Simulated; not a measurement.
# ZnS (F-43m): the host for defect calculations

Aim: the runs on the perfect crystal ZnS (F-43m) that a defect calculation needs first.

Calculated with an electronic-structure code; plane-wave PAW DFT, r2SCAN; relaxation of the host's cell and atoms; PAW set soft_1, in the first sound run; inputs show where later runs differ.

### Step 1. Set-up

It takes space group F-43m (No. 216, cubic). Conventional cell: a = 5.387 Å, b = 5.387 Å, c = 5.387 Å, α = 90.00°, β = 90.00°, γ = 90.00°. Nearest to Zn lie 4 S at 2.33 Å. S has 4 Zn at 2.33 Å nearest. Farther neighbours and most contacts between anions are not listed.

### Step 2. Host cell relaxation

Cell and atoms are relaxed together, until forces and stress fall under their thresholds.

The input, cell/input.yaml:

```yaml
crystal:
  lattice:
    - [0.0, 2.6936829, 2.6936829]
    - [2.6936829, 0.0, 2.6936829]
    - [2.6936829, 2.6936829, 0.0]
  atoms:
    - { symbol: Zn, position: [0.0, 0.0, 0.0] }
    - { symbol: S, position: [0.75, 0.75, 0.75] }
basis:
  ecutwfc: 500
  xc_grid: 2
hamiltonian:
  xc: r2scan
  pseudopotentials: { kind: paw, paw: { folder: soft_1 } }
kpoints:
  mp_grid: { grid: [9, 9, 9] }
scf:
  occupations: { method: fixed }
  max_iter: 100
relax:
  f_tol: 0.005
  max_steps: 60
  cell: {}
output:
  forces: true
  stress: true
checkpoint:
  write: "../cell.run"
  compress: false
  write_wavefunctions: false
  write_every: 100000
```

Command:

```
$ dft run input.yaml --threads 32 --pin off --max-ram 84787MiB --backend cuda --events-out ev --progress --plain --runs-dir out --max-vram 78GiB
```

Numbers of over 12 decimals in the logs are rounded to 6 here.

The log of the run:

```text
[... repeated set-up lines and file paths are left out, and long positions are rounded to six places ...]
Engine: dft, aarch64-unknown-linux-gnu
Pseudopotentials: kind: paw
Pseudopotential: Zn, paw, valence charge 12, recommended cutoff 500 eV (meta_gga), soft_1/Zn.paw
Pseudopotential: S, paw, valence charge 6, recommended cutoff 500 eV (meta_gga), soft_1/S.paw
Functional definition: r2SCAN
  parameter k0 = 0.174
  parameter k1 = 0.065
  parameter a1 = 4.9479
  exchange = r2scan_x(k0 = k0, k1 = k1, a1 = a1)
  correlation = r2scan_c
[...]
Crystal: 2 atoms, lattice volume = 39.090 Å³
Basis set: ecut = 500 eV, 965 PW (Γ), exchange–correlation on 60×60×60 points (8 copies of the dense FFT grid, shifted against one another)
Bands: 13, of which v1, the nominal top of the filled ones, is band 9 counted from 1 (8 counted from 0)
Symmetry: 24 space group operations
Space group: F-43m (ITA 216), of the structure as read, at distance tolerance 3.4e-5 Å
k-points: 35 of 729 (time reversal used)
Non-local potential: Zn, projectors of the file, l = 0: 2, l = 1: 2, l = 2: 3, l = 3: 1
Non-local potential: S, projectors of the file, l = 0: 2, l = 1: 2, l = 2: 1
PAW form: soft (Blöchl's): semilocal exchange-correlation on the pseudo side does not see the compensation charge
PAW frozen core: Zn, regenerated for the run's functional (the file was generated under x = pbe(κ = 0.804, μ = 0.219515), c = pbe(β = 0.066725))
PAW frozen core: S, regenerated for the run's functional (the file was generated under x = pbe(κ = 0.804, μ = 0.219515), c = pbe(β = 0.066725))
PAW one-centre angular grid: Zn, 590 points (default); XC on 160 Gauss nodes
PAW one-centre angular grid: S, 302 points (default); XC on 160 Gauss nodes
Initial density: superposition of atomic densities (chi_scale 0.1, normalization cell, long waves kept (reshape's long-wave potential 0.00 eV rms))
Initial wavefunctions: pseudopotential atomic-orbital guess
[...]
Functional: x = r2scan, c = r2scan; τ floored in thin density (d = 2e-4 eV/Å³)
SCF iter   1: F=—  HF=-4233.503194 eV  |Δ(HF+E_count)|=         —  Δρ=5.35e-2  dr2=5.90e-1  dr2_τ=1.41e-2  Hψ=2714
preconditioner: auto → none  [insulator: Δε(μ)=2.791 eV  Ē_g=13.434 eV  n_scr=14 (ndim 8)  ℏωp=25.2 eV  f_vac=0.000  ε∞_Penn≈4.5]
SCF iter   2: F=—  HF=-4233.459638 eV  |Δ(HF+E_count)|=   4.36e-2  Δρ=1.59e-2  dr2=6.35e-2  dr2_τ=1.45e-3  Hψ=1103
[...]
SCF iter   7: F=-4233.452042 eV  HF=-4233.452042 eV  |Δ(HF+E_count)|=   1.31e-7  Δρ=8.59e-6  dr2=1.42e-8  dr2_τ=6.97e-10  Hψ=1888
SCF 1 converged in 7 iterations: F = -4233.452042 eV  dr2 = 1.42e-8
  greatest PAW one-centre occupation: 0.983 electrons in one spin orbital (limit 2), on the Zn atom at site 0 (counted from 0), in its partial waves of l = 2
relax step   1: F+E_penalty+E_count = -4233.45204195 eV  Δ(F+E_penalty+E_count) = +0.000e0 eV  max|allowed force component| = 1.388e-16 eV/Å  Δτ_max = 0.0000 Å  P = +0.130 GPa  Ω = 39.090 Å³  (7 SCF iters, dr2 threshold 1.00e-7 eV, accepted)
[... the SCF cycles and remarks between the steps are left out from here to the last step ...]
relax step   2: F+E_penalty+E_count = -4233.45205112 eV  Δ(F+E_penalty+E_count) = -9.165e-6 eV  max|allowed force component| = 6.014e-17 eV/Å  Δτ_max = 0.0000 Å  P = +0.053 GPa  Ω = 39.129 Å³  energy of the carried Pulay correction = -1.273e-5 eV  (3 SCF iters, dr2 threshold 4.23e-8 eV, accepted)
relax step   3: F+E_penalty+E_count = -4233.45204682 eV  Δ(F+E_penalty+E_count) = +4.297e-6 eV  max|allowed force component| = 6.303e-17 eV/Å  Δτ_max = 0.0000 Å  P = +0.001 GPa  Ω = 39.155 Å³  energy of the carried Pulay correction = -2.138e-5 eV  (4 SCF iters, dr2 threshold 6.91e-9 eV, accepted)
[...]
iter 1 solved again at ethr=2.76e-7 eV; its pass at ethr=3.10e-3 eV (dr2=4.97e-5 eV) is discarded
SCF iter   1: F=—  HF=-4233.452029 eV  |Δ(HF+E_count)|=         —  Δρ=6.66e-6  dr2=8.84e-9  dr2_τ=6.61e-10  Hψ=4115
eigensolver tolerance schedule: the retry pair's looser diagonalisation over-reported the residual by 5621.27 of it (diagonalisation noise at 1.00 of the residual, at the tolerance the schedule requests for it); [...]
[...]
SCF iter   2: F=—  HF=-4233.452065 eV  |Δ(HF+E_count)|=   3.65e-5  Δρ=1.42e-6  dr2=5.07e-10  dr2_τ=2.32e-10  Hψ=1090
SCF iter   3: F=—  HF=-4233.452065 eV  |Δ(HF+E_count)|=  4.91e-11  Δρ=1.49e-6  dr2=3.52e-10  dr2_τ=1.55e-11  Hψ=768
SCF iter   4: F=—  HF=-4233.452065 eV  |Δ(HF+E_count)|=  6.00e-11  Δρ=5.78e-7  dr2=1.24e-10  dr2_τ=8.77e-12  Hψ=735
SCF iter   5: F=-4233.452065 eV  HF=-4233.452065 eV  |Δ(HF+E_count)|=  5.46e-11  Δρ=1.62e-7  dr2=5.27e-12  dr2_τ=8.46e-13  Hψ=3579
SCF 4 converged in 5 iterations: F = -4233.452065 eV  dr2 = 5.27e-12
relax step   4: F+E_penalty+E_count = -4233.45206508 eV  Δ(F+E_penalty+E_count) = -1.826e-5 eV  max|allowed force component| = 6.939e-17 eV/Å  Δτ_max = 0.0000 Å  P = +0.001 GPa  Ω = 39.155 Å³  stress off target by 1.17e-3 GPa  SCF on the basis re-selected at this cell (its energy is not comparable with the rows above)  (5 SCF iters)
basis re-selected at this cell: Δ(F+E_penalty+E_count) = -1.826e-5 eV, ΔP = +0.001 GPa vs the last step (what re-selecting the basis moved, of the pressure what is left beyond the Pulay correction that the steps carried, after the strain that the cell walked [...]
SCF converged after 5 iterations
Free energy (F): -4233.452065 eV
Harris-Foulkes:  -4233.452065 eV  (|F-HF|=3.64e-12)
Internal energy: -4233.452065 eV  (E = F + TS)
E sigma→0 (E₀):  -4233.452065 eV
Fermi energy:    5.590570 eV
--- Per-component energies (eV) ---
  E_band       = -1.603522
  E_kinetic    = 251.814457
  E_local      = -2269.694405  (includes V_loc(G=0)·N_el)
  E_nonlocal   = 860.787904
  E_hartree    = 867.778651
  E_xc         = -153.912418
  E_vxc        = -140.429735  (∫ρ·V_xc dr)
  E_paw        = -2533.374301  (= ΣΔE_a)
  E_vpaw       = -446.455436  (= ΣTr[D̂ρ^β])
  E_aug_tail   = 0.000068  (compensation charges beyond the density's cutoff)
  E_vtau       = 6.816389  (kinetic-family band-sum trace: ∫τ·v_τ [+ j·A + Jᵃ·Aᵃ] dr)
  E_ewald      = -1256.559637
  E_core_change = -0.292384  (= ΣΔE_core)
  E_smearing   = -0.000000  (= −TS)
  E_closure    = 0.000000  (closes the sum)
  Σ components = -4233.452065   (vs F -4233.452065, Δ=0.00e0)
--- Forces (eV/Å), atoms counted from 1 ---
  atom   1  Zn    -0.00000000     0.00000000     0.00000000
  atom   2  S      0.00000000    -0.00000000    -0.00000000
  max |Σ_I F_I| component: 5.55e-17 eV/Å
--- Stress (GPa, compression-positive) ---
        0.001168      -0.000000      -0.000000
       -0.000000       0.001168      -0.000000
       -0.000000       0.000000       0.001168
  P = ⅓ Tr σ = 0.0012 GPa (0.012 kbar)
--- Band table (eV; the first three rows and the last of 35) ---
  k-point 0: bands = ["-8.1479", "-0.9406", "-0.9406", "-0.9406", [... 5 left out ...] "8.2877", "12.4502", "12.4502", "12.4502"]
  k-point 1: bands = ["-8.0507", "-0.9389", "-0.9227", "-0.9227", [... 5 left out ...] "8.9626", "12.3549", "12.6649", "12.6649"]
  [... further k-points left out ...]
--- Relaxed structure (3 steps of the walk, 3 accepted, 1 SCFs on fresh bases) ---
  F+E_penalty+E_count = -4233.45206508 eV   max|allowed force component| = 6.939e-17 eV/Å   (the final SCF, on the basis selected at the relaxed cell)
  cell:  # Å, volume = 39.1547 Å³
    - [0, 2.695161, 2.695161]
    - [2.695161, 0, 2.695161]
    - [2.695161, 2.695161, 0]
  atoms:
    - { symbol: Zn, position: [0, 0, 0] }
    - { symbol: S, position: [0.75, 0.75, 0.75] }
```

Wall time 2.1 s (1 × NVIDIA GB200 with 32 threads of Arm Neoverse V2, shared host); peak memory 0.93 GiB.

Little changed from the start: no atom moved by 0.005 Å and no cell edge by 0.1 %.

Numbers from this step:

```
pressure : 0.001168 GPa
```

### Step 3. Dielectric tensors of the host

The response to a uniform electric field gives the electronic dielectric tensor.

This step: plane-wave PAW DFPT, PBEsol; dielectric tensors, Born charges and zone-centre modes of the host; PAW set soft_1.

The input, eps/input.yaml:

```yaml
crystal:
  lattice:
    - [0.0, 2.6951612582, 2.6951612582]
    - [2.6951612582, 0.0, 2.6951612582]
    - [2.6951612582, 2.6951612582, 0.0]
  atoms:
    - { symbol: Zn, position: [0.0, 0.0, 0.0] }
    - { symbol: S, position: [0.75, 0.75, 0.75] }
basis:
  ecutwfc: 420
hamiltonian:
  xc: pbesol
  pseudopotentials: { kind: paw, paw: { folder: soft_1 }, xc_functional: pbe }
kpoints:
  mp_grid: { grid: [8, 8, 8] }
scf:
  occupations: { method: fixed }
  max_iter: 100
phonons:
  method: dfpt
  dielectric: true
  rigid_motions: translations
```

The log of the run:

```text
[...]
device memory: the entry about to start is reckoned to put 1.4 GiB on a device that reports 177.7 GiB free (of which the cap on the GPU budget leaves the run 78.0 GiB)
GPU FFT provider: cuFFT
GPU libraries: cuBLAS 13.8.1, cuFFT 12.4.0, cuSOLVER 12.3.2
GPU matrix products: emulated (plane waves: as basis.precision tells), large ones in fixed point in workspaces of 1.00 GiB
Crystal: 2 atoms, lattice volume = 39.155 Å³
Basis set: ecut = 420 eV, 749 PW (Γ), exchange–correlation on 54×54×54 points (8 copies of the dense FFT grid, shifted against one another)
Bands: 13, of which v1, the nominal top of the filled ones, is band 9 counted from 1 (8 counted from 0)
Symmetry: 24 space group operations
k-points: 95 of 512 (irreducible under 4 space group operations, time reversal used)
[...]
GPU buffer pool allocated for 19683 grid points (all kernels)
GPU transforms: local potential and band sums: pruned to the plane-wave sphere, on 25×25×25
[...]
SCF iter   1: F=—  HF=-4167.522020 eV  |Δ(HF+E_count)|=         —  Δρ=3.86e-2  dr2=3.30e-1  Hψ=7356
[...]
SCF iter   9: F=-4167.437280 eV  HF=-4167.437280 eV  |Δ(HF+E_count)|=  9.73e-11  Δρ=1.69e-7  dr2=7.37e-12  Hψ=9703
SCF 1 converged in 9 iterations: F = -4167.437280 eV  dr2 = 7.37e-12
[...]
the response reads at least the filled bands of the reference SCF and the lowest empty band at each k-point, and that SCF's band table does not vouch for those bands. The notice of the band table in this run's record says why
DFPT response loops at Γ: preconditioner auto → none (the input reference at scf.mixing.eps_inf says where Resta's filter doesn't serve); β = 0.50; Broyden in place of MSR1
── the response to a field inside a basis, on 8×8×8 k-points: an SCF that follows is theirs, and a resumed run solves both again ──
Bands: 10, of which v1, the nominal top of the filled ones, is band 9 counted from 1 (8 counted from 0)
k-points: 60 of 512 (irreducible under 6 space group operations, time reversal used)
[...]
Eigensolver: Dense (60 Hₖ)
SCF iter   1: F=—  HF=-4167.438015 eV  |Δ(HF+E_count)|=         —  Δρ=3.20e-4  dr2=1.37e-5
[...]
SCF iter   4: F=-4167.438011 eV  HF=-4167.438011 eV  |Δ(HF+E_count)|=   1.17e-5  Δρ=1.70e-5  dr2=5.57e-8
SCF 1 converged in 4 iterations: F = -4167.438011 eV  dr2 = 5.57e-8
[...]
WARN: field response: ε∞ stands inside a basis, on 8×8×8 points; [...]
SCF converged after 9 iterations
Free energy (F): -4167.437280 eV
[...]
Internal energy: -4167.437280 eV  (E = F + TS)
E sigma→0 (E₀):  -4167.437280 eV
Fermi energy:    5.769627 eV
[...]
--- Band table (eV; the first three rows and the last of 95) ---
[...]
[... further k-points left out ...]
--- Phonons (Γ-DFPT): 2 representative perturbations + reference, on 95 of 512 k-points (Σ response iterations 11) ---
  k mesh reduced under 4 symmetry operations, with k and −k counted as one. Each operation leaves every solved perturbation unchanged. A smaller set is not considered because the run solves the response to a homogeneous field
  ASR residual: 1.305e-4 → 0.000e0 eV/Å²; symmetrization residual: 7.289e-6 eV/Å²
  ASR residual per site (eV/Å²): 1.31e-4 1.16e-4
  Γ frequencies (cm⁻¹): 0.00 0.00 0.00 269.49 269.49 269.49
  ε∞ (high-frequency dielectric tensor):
        6.093818    -0.000000    -0.000000
       -0.000000     6.093818     0.000000
       -0.000000     0.000000     6.093818
  ε⁰ (static dielectric tensor: ions relaxed, cell fixed):
        9.210369    -0.000000     0.000000
       -0.000000     9.210369     0.000000
        0.000000     0.000000     9.210369
  ε⁰ − ε∞ (ionic part):
        3.116551    -0.000000     0.000000
       -0.000000     3.116551     0.000000
        0.000000     0.000000     3.116551
  softest optical mode at Γ: 269.49 cm⁻¹; the repairs (sum rule, projections) moved no ω² at Γ by more than (1.16 cm⁻¹)²
  Born effective charges Z* (e; rows j = field, columns β = displacement):
    site 0:
         1.96829   -0.00000    0.00000
        -0.00000    1.96829    0.00000
         0.00000    0.00000    1.96829
    site 1:
        -1.96829    0.00000   -0.00000
         0.00000   -1.96829   -0.00000
        -0.00000   -0.00000   -1.96829
  Z* charge neutrality: 3.054e-4 e pre-enforcement
  solved inside a basis spanned on kpoints, on 8×8×8 k-points, its susceptibility summed on 12×12×12: ε∞ is read to err by 1.6e-2, Z* by 1.3e-2 e (field_mesh: kpoints solves on kpoints); Z* is corrected for what the basis lacks
  optical modes at Γ without the LO–TO term, one row a degenerate level:
      ω (cm⁻¹)  modes    IR ((D/Å)²/amu)
        269.49      3            12.4650
  optical modes at Γ + LO–TO along q̂ = [1.0000, 0.0000, 0.0000]:
      ω (cm⁻¹)  modes    IR ((D/Å)²/amu)
        269.49      2             8.3100
        331.31      1             4.1550
  optical modes at Γ + LO–TO along q̂ = [0.0000, 1.0000, 0.0000]:
      ω (cm⁻¹)  modes    IR ((D/Å)²/amu)
        269.49      2             8.3100
        331.31      1             4.1550
  optical modes at Γ + LO–TO along q̂ = [0.0000, 0.0000, 1.0000]:
      ω (cm⁻¹)  modes    IR ((D/Å)²/amu)
        269.49      2             8.3100
        331.31      1             4.1550
```

It took 5.2 s on 1 × NVIDIA GB200 with 32 threads; peak memory 1.3 GiB; 48 s of CPU time.

In the SCF lines HF is the Harris–Foulkes energy and dr2 the Hartree energy of the density residual, in eV; the loop may stop once dr2 is under the threshold and the program's other checks hold. Hψ counts applications of the Hamiltonian.

Electronic dielectric tensor:

```
6.09 0.00 0.00
0.00 6.09 0.00
0.00 0.00 6.09
```

Static dielectric tensor:

```
9.21 0.00 0.00
0.00 9.21 0.00
0.00 0.00 9.21
```

The electronic dielectric tensor is isotropic, 6.09. The static dielectric tensor is isotropic, 9.21.

### Step 4. Host on a dense mesh

This step: plane-wave PAW DFT, r2SCAN; single point of the defect-free host, a test of the k-point sampling; PAW set soft_1.

The input, dense/input.yaml:

```yaml
crystal:
  lattice:
    - [0.0, 2.6951612582, 2.6951612582]
    - [2.6951612582, 0.0, 2.6951612582]
    - [2.6951612582, 2.6951612582, 0.0]
  atoms:
    - { symbol: Zn, position: [0.0, 0.0, 0.0] }
    - { symbol: S, position: [0.75, 0.75, 0.75] }
basis:
  ecutwfc: 500
  xc_grid: 2
hamiltonian:
  xc: r2scan
  pseudopotentials: { kind: paw, paw: { folder: soft_1 } }
kpoints:
  mp_grid: { grid: [9, 9, 9] }
scf:
  occupations: { method: fermi_dirac, width: 0.01 }
  max_iter: 100
  lower_state_search: "off"
checkpoint:
  write: "../dense.run"
  compress: false
  write_wavefunctions: false
  write_every: 100000
```

The log of the run:

```text
[...]
GPU FFT provider: cuFFT
GPU libraries: cuBLAS 13.8.1, cuFFT 12.4.0, cuSOLVER 12.3.2
[...]
Crystal: 2 atoms, lattice volume = 39.155 Å³
Basis set: ecut = 500 eV, 965 PW (Γ), exchange–correlation on 60×60×60 points (8 copies of the dense FFT grid, shifted against one another)
Bands: 13, of which v1, the nominal top of the filled ones, is band 9 counted from 1 (8 counted from 0)
Symmetry: 24 space group operations
[...]
k-points: 35 of 729 (time reversal used)
[...]
GPU buffer pool allocated for 27000 grid points (all kernels)
GPU transforms: local potential: pruned to the plane-wave sphere, on 27×27×27; band sums: pruned to the plane-wave sphere, on 30×30×30
[...]
SCF iter   1: F=-4233.257686 eV  HF=-4233.503363 eV  |Δ(HF+E_count)|=         —  Δρ=5.35e-2  dr2=5.90e-1  dr2_τ=1.40e-2  Hψ=3529
[...]
SCF iter   7: F=-4233.452065 eV  HF=-4233.452065 eV  |Δ(HF+E_count)|=   1.43e-7  Δρ=9.14e-6  dr2=1.76e-8  dr2_τ=6.78e-10  Hψ=1238
SCF 1 converged in 7 iterations: F = -4233.452065 eV  dr2 = 1.76e-8
[...]
SCF converged after 7 iterations
Free energy (F): -4233.452065 eV
[...]
Internal energy: -4233.452065 eV  (E = F + TS)
E sigma→0 (E₀):  -4233.452065 eV
Fermi energy:    6.944665 eV
[...]
```

Run time: 1 s. Hardware: 1 × NVIDIA GB200 with 32 threads; peak memory 1 GiB; 2 s of CPU time.

(Part 1 of 2 ends here.)

[Logs are printed without paths, hosts, clocks, repeated set-up lines and the standing remarks that a program may print on its own settings, such as how far it seeks lower states.]

[Hosts, paths, dates, database ids (printed as entryN), source tags and the programs' standing remarks are cut or masked in the printed files.]

[Runs of the host that timed out are not shown.]

[For some hosts the program warned that the k-mesh of the response run may be too coarse for force constants and the static dielectric constant; such warnings are not always shown.]
